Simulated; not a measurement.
# Polarisability and absorbance of two-dimensional SnSeS (model structure)

Wanted: the polarisability per area and the absorbance of a SnSeS (model structure) sheet. The structure is a model built here, which may or may not match a known phase.

Calculated with an electronic-structure code; DFT, PBE, plane-wave PAW, default files, scalar-relativistic, independent-particle optical response without local fields.

**1. The starting structure**

The cell holds 3 atoms: 1 Sn, 1 Se and 1 S. Cell: a = 3.317 Å, b = 3.317 Å, c = 29.354 Å, α = 90.0°, β = 90.0°, γ = 120.0°. All Ti replaced by Sn in a single layer of TiSeS. Vacuum lies along c. The height across the vacuum is the one that the program set for its solve, not the one typed.

**2. Relaxation**

The structure was built or cut out here, so it is relaxed before any spectrum is computed.

This step: DFT, PBE, plane-wave PAW, default files, scalar-relativistic, relaxation.

Input file input.yaml:

```yaml
crystal:
  lattice:
    - [3.31702573, 0.0, 0.0]
    - [-1.65851287, 2.87262855, 0.0]
    - [0.0, 0.0, 18.92030911]
  atoms:
    - { symbol: Sn, position: [0.0, 0.0, 0.49346447] }
    - { symbol: Se, position: [0.66666667, 0.33333333, 0.57338539] }
    - { symbol: S, position: [0.33333333, 0.66666667, 0.42661461] }
  periodic: [true, true, false]
kpoints:
  mp_grid: { grid: [8, 8, 1] }
scf:
  occupations: { method: fermi_dirac, width: 0.05 }
hamiltonian:
  xc: pbe
  pseudopotentials: { kind: paw }
output:
  forces: true
  stress: true
relax:
  f_tol: 0.02
  max_steps: 50
  cell: {}
```

The run is started by

```console
> dft run input.yaml --threads 4 --pin off --max-ram 8192MiB --backend cpu --events-out ev --progress --plain --runs-dir out
```

Numbers of over 12 decimals in the logs are rounded to 6 here.

Log:

```text
Warning: crystal.periodic: the lattice vector that does not repeat stood 0.000° off the slab's normal, 18.920 Å along it as the deck builds it. The run solves the slab on a vector along the normal, 29.354 Å long, with every atom where it was (on the deck's vector they left 16.14 Å outside them, and the widest stretch free of ions among them is 1.51 Å). A fractional position that the run reports is one of the run's ce [...]
crystal.periodic: the lattice vector that does not repeat stood 0.000° off the slab's normal, 18.920 Å along it as the deck builds it. The run solves the slab on a vector along the normal, 29.354 Å long, with every atom where it was (on the deck's vector they left 16.14 Å outside them, and the widest stretch free of ions among them is 1.51 Å). A fractional position that the run reports is one of the run's cell, which [...]
Engine: dft, aarch64-unknown-linux-gnu
Pseudopotentials: kind: paw
Pseudopotential: Sn, paw, valence charge 14, recommended cutoff 420 eV (normal), Sn.paw
Pseudopotential: Se, paw, valence charge 16, recommended cutoff 420 eV (normal), Se.paw
Pseudopotential: S, paw, valence charge 6, recommended cutoff 420 eV (normal), S.paw
Functional definition: PBE
  parameter kappa = 0.804
  parameter beta = 0.066725
  exchange = pbe_x(kappa = kappa, mu = beta*pi^2/3)
  correlation = pbe_c(beta = beta)
Crystal: 3 atoms, lattice volume = 279.701 Å³
Basis set: ecut = 420 eV, 5535 PW (Γ), exchange–correlation on 48×48×400 points (8 copies of the dense FFT grid, shifted against one another)
Bands: 22, of which v1, the nominal top of the filled ones, is band 18 counted from 1 (17 counted from 0)
Symmetry: 6 space group operations
Space group: P3m1 (ITA 156), of the structure as read, at distance tolerance 6.5e-5 Å
k-points: 10 of 64 (time reversal used)
Non-local potential: Sn, projectors of the file, l = 0: 2, l = 1: 2, l = 2: 2, l = 3: 2
Non-local potential: Se, projectors of the file, l = 0: 2, l = 1: 2, l = 2: 3, l = 3: 1
Non-local potential: S, projectors of the file, l = 0: 2, l = 1: 2, l = 2: 2
PAW form: soft (Blöchl's): semilocal exchange-correlation on the pseudo side does not see the compensation charge
PAW one-centre angular grid: Sn, 590 points (default); XC on 64 Gauss nodes
PAW one-centre angular grid: Se, 590 points (default); XC on 64 Gauss nodes
PAW one-centre angular grid: S, 110 points (default); XC on 64 Gauss nodes
Initial density: superposition of atomic densities (neutral atoms: chi_scale 0, normalization atom), corrected by the library's trained network
Initial wavefunctions: pseudopotential atomic-orbital guess
Functional: x = pbe(κ = 0.804, μ = 0.219515), c = pbe(β = 0.066725)
SCF iter   1: F=—  HF=-12393.472243 eV  |F-HF|=—  |Δ(HF+E_count)|=         —  Δρ=1.73e-3  dr2=7.97e-2  ethr=1.77e-3  ⟨swp⟩=16.8  Hψ=2039  notcnv=0
preconditioner: auto → Resta (q_TF=auto, 1.939 Å⁻¹)  ε∞=1.4  [insulator: Δε(μ)=1.020 eV  Ē_g=17.205 eV  σ=0.050 eV  W_gap=1.00  n_scr=18 (ndim 8)  ℏωp=11.3 eV  f_vac=0.776  D(μ)=0.00/eV (n_scr^D=0)  ε∞_Penn≈1.4  vacuum switching on, ρ_ref=2.1e-2 e/Å³]
SCF iter   2: F=—  HF=-12393.496863 eV  |F-HF|=—  |Δ(HF+E_count)|=   2.46e-2  Δρ=2.88e-3  dr2=2.85e-1  ethr=2.21e-4  ⟨swp⟩=6.4  Hψ=666  notcnv=0  recentre
SCF iter   3: F=—  HF=-12393.462257 eV  |F-HF|=—  |Δ(HF+E_count)|=   3.46e-2  Δρ=6.99e-4  dr2=1.48e-3  ethr=2.21e-4  ⟨swp⟩=5.4  Hψ=503  notcnv=0
SCF iter   4: F=—  HF=-12393.464559 eV  |F-HF|=—  |Δ(HF+E_count)|=   2.30e-3  Δρ=6.43e-4  dr2=2.01e-3  ethr=4.11e-6  ⟨swp⟩=4.2  Hψ=656  notcnv=0
SCF iter   5: F=—  HF=-12393.464000 eV  |F-HF|=—  |Δ(HF+E_count)|=   5.59e-4  Δρ=2.85e-4  dr2=3.61e-4  ethr=4.11e-6  ⟨swp⟩=2.4  Hψ=413  notcnv=0
SCF iter   6: F=—  HF=-12393.463905 eV  |F-HF|=—  |Δ(HF+E_count)|=   9.51e-5  Δρ=1.06e-4  dr2=9.51e-5  ethr=1.00e-6  ⟨swp⟩=3.4  Hψ=514  notcnv=0
SCF iter   7: F=—  HF=-12393.463829 eV  |F-HF|=—  |Δ(HF+E_count)|=   7.54e-5  Δρ=4.57e-5  dr2=8.16e-6  ethr=2.64e-7  ⟨swp⟩=3.0  Hψ=346  notcnv=0
SCF iter   8: F=—  HF=-12393.463827 eV  |F-HF|=—  |Δ(HF+E_count)|=   1.66e-6  Δρ=9.99e-6  dr2=4.80e-7  ethr=2.27e-8  ⟨swp⟩=3.5  Hψ=526  notcnv=0
SCF iter   9: F=-12393.463827 eV  HF=-12393.463827 eV  |F-HF|=4.86e-9  |Δ(HF+E_count)|=   1.41e-7  Δρ=1.30e-6  dr2=3.23e-9  ethr=2.78e-10  ⟨swp⟩=8.3  Hψ=1139  notcnv=0
SCF 1 converged in 9 iterations: F = -12393.463827 eV  dr2 = 3.23e-9
  greatest PAW one-centre occupation: 1.000 electrons in one spin orbital (limit 2), on the Se atom at site 1 (counted from 0), in its partial waves of l = 2
relax step   1: F+E_penalty+E_count = -12393.46382732 eV  Δ(F+E_penalty+E_count) = +0.000e0 eV  max|allowed force component| = 6.389e0 eV/Å  Δτ_max = 0.0000 Å  P = +32.986 N/m  Ω = 279.701 Å³  fix = [c, alpha, beta]  reactions: c +0.000 N/m  (9 SCF iters, dr2 threshold 1.00e-7 eV, accepted)
Crystal: 3 atoms, lattice volume = 290.807 Å³
Basis set: ecut = 420 eV, 5739 PW (Γ), exchange–correlation on 48×48×400 points (8 copies of the dense FFT grid, shifted against one another)
Initial density: handed on by an earlier stage of this run
Initial wavefunctions: those handed on with the density
iter 1 solved again at ethr=4.00e-4 eV; its pass at ethr=3.10e-3 eV (dr2=1.44e-1 eV) is discarded
SCF iter   1: F=—  HF=-12395.350912 eV  |F-HF|=—  |Δ(HF+E_count)|=         —  Δρ=5.67e-3  dr2=1.44e-1  ethr=4.00e-4  ⟨swp⟩=2.0  Hψ=1908  notcnv=0
preconditioner: auto → LDOS  [insulator: Δε(μ)=0.213 eV  Ē_g=16.327 eV  σ=0.050 eV  W_gap=0.78  n_scr=16 (ndim 8)  ℏωp=11.1 eV  f_vac=0.763  D(μ)=0.30/eV (n_scr^D=4)  ε∞_Penn≈1.5  β→1.0]
SCF iter   2: F=—  HF=-12395.376828 eV  |F-HF|=—  |Δ(HF+E_count)|=   2.59e-2  Δρ=4.40e-3  dr2=2.70e-1  ethr=4.00e-4  ⟨swp⟩=5.5  Hψ=689  notcnv=0
SCF iter   3: F=—  HF=-12395.314800 eV  |F-HF|=—  |Δ(HF+E_count)|=   6.20e-2  Δρ=1.07e-3  dr2=1.25e-2  ethr=4.00e-4  ⟨swp⟩=4.1  Hψ=469  notcnv=0
SCF iter   4: F=—  HF=-12395.312939 eV  |F-HF|=—  |Δ(HF+E_count)|=   1.86e-3  Δρ=2.83e-4  dr2=3.63e-4  ethr=3.47e-5  ⟨swp⟩=3.0  Hψ=473  notcnv=0
SCF iter   5: F=—  HF=-12395.312967 eV  |F-HF|=—  |Δ(HF+E_count)|=   2.80e-5  Δρ=8.80e-5  dr2=1.52e-4  ethr=1.01e-6  ⟨swp⟩=3.5  Hψ=442  notcnv=0
SCF iter   6: F=—  HF=-12395.312853 eV  |F-HF|=—  |Δ(HF+E_count)|=   1.14e-4  Δρ=3.70e-5  dr2=8.48e-6  ethr=4.23e-7  ⟨swp⟩=2.3  Hψ=270  notcnv=0
SCF iter   7: F=—  HF=-12395.312853 eV  |F-HF|=—  |Δ(HF+E_count)|=   6.32e-7  Δρ=1.24e-5  dr2=4.19e-7  ethr=2.36e-8  ⟨swp⟩=3.3  Hψ=438  notcnv=0
SCF iter   8: F=-12395.312853 eV  HF=-12395.312853 eV  |F-HF|=1.25e-8  |Δ(HF+E_count)|=   1.37e-7  Δρ=2.46e-6  dr2=9.67e-9  ethr=8.33e-10  ⟨swp⟩=7.6  Hψ=1054  notcnv=0
[...]
preconditioner: auto → none  [insulator: Δε(μ)=0.560 eV  Ē_g=16.042 eV  σ=0.050 eV  W_gap=0.99  n_scr=16 (ndim 8)  ℏωp=10.6 eV  f_vac=0.768  D(μ)=0.01/eV (n_scr^D=0)  ε∞_Penn≈1.4]
SCF iter   2: F=—  HF=-12396.069167 eV  |F-HF|=—  |Δ(HF+E_count)|=   1.78e-5  Δρ=1.94e-3  dr2=1.17e-1  ethr=1.25e-4  ⟨swp⟩=5.0  Hψ=516  notcnv=0  recentre
SCF iter   3: F=—  HF=-12396.063922 eV  |F-HF|=—  |Δ(HF+E_count)|=   5.24e-3  Δρ=1.65e-3  dr2=6.21e-2  ethr=1.25e-4  ⟨swp⟩=4.7  Hψ=513  notcnv=0
SCF iter   4: F=—  HF=-12396.056151 eV  |F-HF|=—  |Δ(HF+E_count)|=   7.77e-3  Δρ=4.68e-4  dr2=6.65e-4  ethr=1.25e-4  ⟨swp⟩=3.1  Hψ=352  notcnv=0
SCF iter   5: F=—  HF=-12396.056218 eV  |F-HF|=—  |Δ(HF+E_count)|=   6.67e-5  Δρ=2.48e-4  dr2=1.40e-4  ethr=1.85e-6  ⟨swp⟩=3.5  Hψ=491  notcnv=0
SCF iter   6: F=—  HF=-12396.056164 eV  |F-HF|=—  |Δ(HF+E_count)|=   5.43e-5  Δρ=6.95e-5  dr2=1.98e-5  ethr=3.90e-7  ⟨swp⟩=3.3  Hψ=419  notcnv=0
SCF iter   7: F=—  HF=-12396.056166 eV  |F-HF|=—  |Δ(HF+E_count)|=   2.11e-6  Δρ=1.80e-5  dr2=7.71e-7  ethr=5.50e-8  ⟨swp⟩=3.2  Hψ=405  notcnv=0
SCF iter   8: F=-12396.056166 eV  HF=-12396.056166 eV  |F-HF|=2.09e-8  |Δ(HF+E_count)|=   5.74e-7  Δρ=3.65e-6  dr2=3.15e-8  ethr=8.33e-10  ⟨swp⟩=7.4  Hψ=1099  notcnv=0
SCF 3 converged in 8 iterations: F = -12396.056166 eV  dr2 = 3.15e-8
relax step   3: F+E_penalty+E_count = -12396.05616645 eV  Δ(F+E_penalty+E_count) = -7.433e-1 eV  max|allowed force component| = 8.149e-1 eV/Å  Δτ_max = 0.0231 Å  P = +8.186 N/m  Ω = 319.728 Å³  energy of the carried Pulay correction = -5.496e-3 eV  fix = [c, alpha, beta]  reactions: c +0.000 N/m  (8 SCF iters, dr2 threshold 3.00e-7 eV, accepted)
[...]
relax step   4: F+E_penalty+E_count = -12396.34958673 eV  Δ(F+E_penalty+E_count) = -2.934e-1 eV  max|allowed force component| = 2.144e-1 eV/Å  Δτ_max = 0.0187 Å  P = +2.164 N/m  Ω = 349.004 Å³  energy of the carried Pulay correction = -9.077e-3 eV  fix = [c, alpha, beta]  reactions: c +0.000 N/m  (8 SCF iters, dr2 threshold 3.00e-7 eV, accepted)
[...]
relax step   5: F+E_penalty+E_count = -12396.37769598 eV  Δ(F+E_penalty+E_count) = -2.811e-2 eV  max|allowed force component| = 4.233e-2 eV/Å  Δτ_max = 0.0056 Å  P = +0.400 N/m  Ω = 360.405 Å³  energy of the carried Pulay correction = -1.038e-2 eV  fix = [c, alpha, beta]  reactions: c +0.000 N/m  (7 SCF iters, dr2 threshold 3.00e-7 eV, accepted)
[...]
relax step   6: F+E_penalty+E_count = -12396.37853999 eV  Δ(F+E_penalty+E_count) = -8.440e-4 eV  max|allowed force component| = 4.867e-3 eV/Å  Δτ_max = 0.0006 Å  P = +0.001 N/m  Ω = 363.153 Å³  energy of the carried Pulay correction = -1.069e-2 eV  fix = [c, alpha, beta]  reactions: c +0.000 N/m  (6 SCF iters, dr2 threshold 2.45e-7 eV, accepted)
[...]
relax step   7: F+E_penalty+E_count = -12396.38982766 eV  Δ(F+E_penalty+E_count) = -1.129e-2 eV  max|allowed force component| = 1.122e-2 eV/Å  Δτ_max = 0.0000 Å  P = +0.116 N/m  Ω = 363.153 Å³  fix = [c, alpha, beta]  reactions: c +0.000 N/m  stress off target by 1.16e-1 N/m on what of the cell is left free  SCF on the basis re-selected at this cell (its energy is not comparable with the rows above)  (9 SCF iters)
[...]
relax step   8: F+E_penalty+E_count = -12396.38994832 eV  Δ(F+E_penalty+E_count) = -1.207e-4 eV  max|allowed force component| = 4.924e-3 eV/Å  Δτ_max = 0.0027 Å  P = +0.019 N/m  Ω = 364.169 Å³  energy of the carried Pulay correction = -4.708e-5 eV  fix = [c, alpha, beta]  reactions: c +0.000 N/m  (6 SCF iters, dr2 threshold 2.05e-8 eV, accepted)
iter 1 solved again at ethr=3.27e-7 eV; its pass at ethr=3.10e-3 eV (dr2=1.18e-4 eV) is discarded
SCF iter   1: F=—  HF=-12396.388554 eV  |F-HF|=—  |Δ(HF+E_count)|=         —  Δρ=5.13e-5  dr2=2.07e-7  ethr=3.27e-7  ⟨swp⟩=5.6  Hψ=2515  notcnv=0
preconditioner: auto → none  [insulator: Δε(μ)=0.968 eV  Ē_g=9.398 eV  σ=0.050 eV  W_gap=1.00  n_scr=16 (ndim 8)  ℏωp=7.8 eV  f_vac=0.769  D(μ)=0.00/eV (n_scr^D=0)  ε∞_Penn≈1.7]
SCF iter   2: F=—  HF=-12396.389436 eV  |F-HF|=—  |Δ(HF+E_count)|=   8.81e-4  Δρ=2.57e-5  dr2=5.13e-8  ethr=5.74e-10  ⟨swp⟩=4.5  Hψ=628  notcnv=0
SCF iter   3: F=—  HF=-12396.389981 eV  |F-HF|=—  |Δ(HF+E_count)|=   5.45e-4  Δρ=1.56e-6  dr2=1.52e-8  ethr=1.43e-10  ⟨swp⟩=3.9  Hψ=392  notcnv=0
SCF iter   4: F=—  HF=-12396.389987 eV  |F-HF|=—  |Δ(HF+E_count)|=   6.59e-6  Δρ=1.42e-6  dr2=6.03e-8  ethr=4.22e-11  ⟨swp⟩=3.4  Hψ=361  notcnv=0  recentre
SCF iter   5: F=—  HF=-12396.389987 eV  |F-HF|=—  |Δ(HF+E_count)|=   5.46e-7  Δρ=7.93e-7  dr2=5.41e-9  ethr=4.22e-11  ⟨swp⟩=2.4  Hψ=280  notcnv=0
SCF iter   6: F=—  HF=-12396.389990 eV  |F-HF|=—  |Δ(HF+E_count)|=   3.19e-6  Δρ=2.02e-7  dr2=4.82e-10  ethr=1.50e-11  ⟨swp⟩=2.7  Hψ=293  notcnv=0
SCF iter   7: F=—  HF=-12396.389990 eV  |F-HF|=—  |Δ(HF+E_count)|=   3.95e-7  Δρ=7.29e-8  dr2=2.77e-11  ethr=1.34e-12  ⟨swp⟩=2.9  Hψ=387  notcnv=0
SCF iter   8: F=-12396.389990 eV  HF=-12396.389990 eV  |F-HF|=8.45e-9  |Δ(HF+E_count)|=   4.20e-8  Δρ=2.18e-8  dr2=2.06e-12  ethr=1.00e-12  ⟨swp⟩=9.1  Hψ=1245  notcnv=0
SCF 9 converged in 8 iterations: F = -12396.389990 eV  dr2 = 2.06e-12
relax step   9: F+E_penalty+E_count = -12396.38999029 eV  Δ(F+E_penalty+E_count) = -4.197e-5 eV  max|allowed force component| = 4.918e-3 eV/Å  Δτ_max = 0.0000 Å  P = +0.018 N/m  Ω = 364.169 Å³  fix = [c, alpha, beta]  reactions: c +0.000 N/m  stress off target by 1.85e-2 N/m on what of the cell is left free  SCF on the basis re-selected at this cell (its energy is not comparable with the rows above)  (8 SCF iters)
basis re-selected at this cell: Δ(F+E_penalty+E_count) = -4.197e-5 eV, ΔP = -0.000 N/m vs the last step (what re-selecting the basis moved, of the pressure what is left beyond the Pulay correction that the steps carried, after the strain that the cell walked since its last selection, with what the two solves' SCF thresholds leave and, on support functions, any second-order correction that the steps lacked; it is no m [...]
SCF converged after 8 iterations
Free energy (F): -12396.389990 eV
Harris-Foulkes:  -12396.389990 eV  (|F-HF|=8.45e-9)
Internal energy: -12396.389981 eV  (E = F + TS)
E sigma→0 (E₀):  -12396.389986 eV
Entropy (-TS):   -0.000009 eV (-0.003 meV/atom)
Fermi energy:    -5.745853 eV
--- Per-component energies (eV) ---
  E_band       = -979.954311
  E_kinetic    = 410.980735
  E_local      = -59437.105618  (includes V_loc(G=0)·N_el)
  E_nonlocal   = -597.911562
  E_hartree    = 29536.313804
  E_xc         = -581.412916
  E_vxc        = -278.843078  (∫ρ·V_xc dr)
  E_paw        = -6653.327695  (= ΣΔE_a)
  E_vpaw       = -149.701791  (= ΣTr[D̂ρ^β])
  E_aug_tail   = -0.000608  (compensation charges beyond the density's cutoff)
  E_ewald      = 24926.073880
  E_smearing   = -0.000009  (= −TS)
  E_closure    = 0.000000  (closes the sum)
  Σ components = -12396.389990   (vs F -12396.389990, Δ=0.00e0)
--- Forces (eV/Å), atoms counted from 1 ---
  atom   1  Sn    -0.00000000    -0.00000000    -0.00491773
  atom   2  Se    -0.00000000    -0.00000000     0.00268968
  atom   3  S      0.00000000     0.00000000     0.00222833
  max |Σ_I F_I| component: 2.79e-7 eV/Å
--- 2D stress c σ (N/m, compression-positive) ---
        0.018475      -0.000000       0.000000
       -0.000000       0.018475      -0.000000
        0.000000      -0.000000       0.000000
  P = ½ c Tr σ = 0.0185 N/m
--- Relaxed structure (7 steps of the walk, 7 accepted, 2 SCFs on fresh bases) ---
  F+E_penalty+E_count = -12396.38999029 eV   max|allowed force component| = 4.918e-3 eV/Å   (the final SCF, on the basis selected at the relaxed cell)
  cell:  # Å, volume = 364.1692 Å³
    - [3.784891, 3.293926723433142e-9, 0]
    - [-1.892446, 3.277812, 0]
    - [0, 0, 29.353897]
  atoms:
    - { symbol: Sn, position: [-1.943685556166281e-19, 1.9436855561662993e-19, 0.319095] }
    - { symbol: Se, position: [0.666667, 0.333333, 0.374107] }
    - { symbol: S, position: [0.333333, 0.666667, 0.269423] }
```

Run time: 16 s. Hardware: 4 threads of Arm Neoverse V2, shared host; peak memory 0.61 GiB.

With the open boundary the program solves in a cell lengthened to 29.4 Å along the normal; volumes below are of that cell.

Step by step:

| step | energy less that of the first step (eV) | largest force component (eV/Å) | volume (Å³) |
| --- | --- | --- | --- |
| 1 | 0.0000 | 6.3894 | 279.70 |
| 2 | -1.8490 | 1.8447 | 290.81 |
| 3 | -2.5923 | 0.8149 | 319.73 |
| 4 | -2.8858 | 0.2144 | 349.00 |
| 5 | -2.9139 | 0.0423 | 360.40 |
| 6 | -2.9147 | 0.0049 | 363.15 |
| 7* | -2.9260 | 0.0112 | 363.15 |
| 8 | -2.9261 | 0.0049 | 364.17 |
| 9* | -2.9262 | 0.0049 | 364.17 |

Relaxation steps marked * repeat the geometry before them on a plane-wave basis chosen anew for their cell, so energy and pressure can jump there.

The run keeps the 6 symmetry operations that it works with, so distortions that break them were not tested.

| cell as run | before | after | change |
| --- | --- | --- | --- |
| a (Å) | 3.317 | 3.785 | +14.1 % |
| b (Å) | 3.317 | 3.785 | +14.1 % |

The atoms that moved most (Å, along periodic axes as changes of fractional coordinates times the final cell, across vacuum about the mean position):

| atom | dx | dy | dz | length |
| --- | --- | --- | --- | --- |
| S3 | 0.000 | 0.000 | -0.163 | 0.163 |
| Se2 | 0.000 | 0.000 | 0.133 | 0.133 |
| Sn1 | 0.000 | 0.000 | 0.030 | 0.030 |

The relaxed structure:

```xyz
3
Lattice="3.7849 0.0000 0.0000 -1.8924 3.2778 0.0000 0.0000 0.0000 29.3539" Properties=species:S:1:pos:R:3
Sn    0.0000    0.0000    9.3667
Se    1.8924    1.0926   10.9815
S     0.0000    2.1852    7.9086
```

The relaxation ends with a largest force component of 0.0049 eV/Å.

[end of part 1 of 2]

[Logs are printed without paths, hosts, clocks, repeated set-up lines and the standing remarks that a program may print on its own settings, such as how far it seeks lower states.]

[Hosts, paths, dates, database ids (printed as entryN), source tags and the programs' standing remarks are cut or masked in the printed files.]
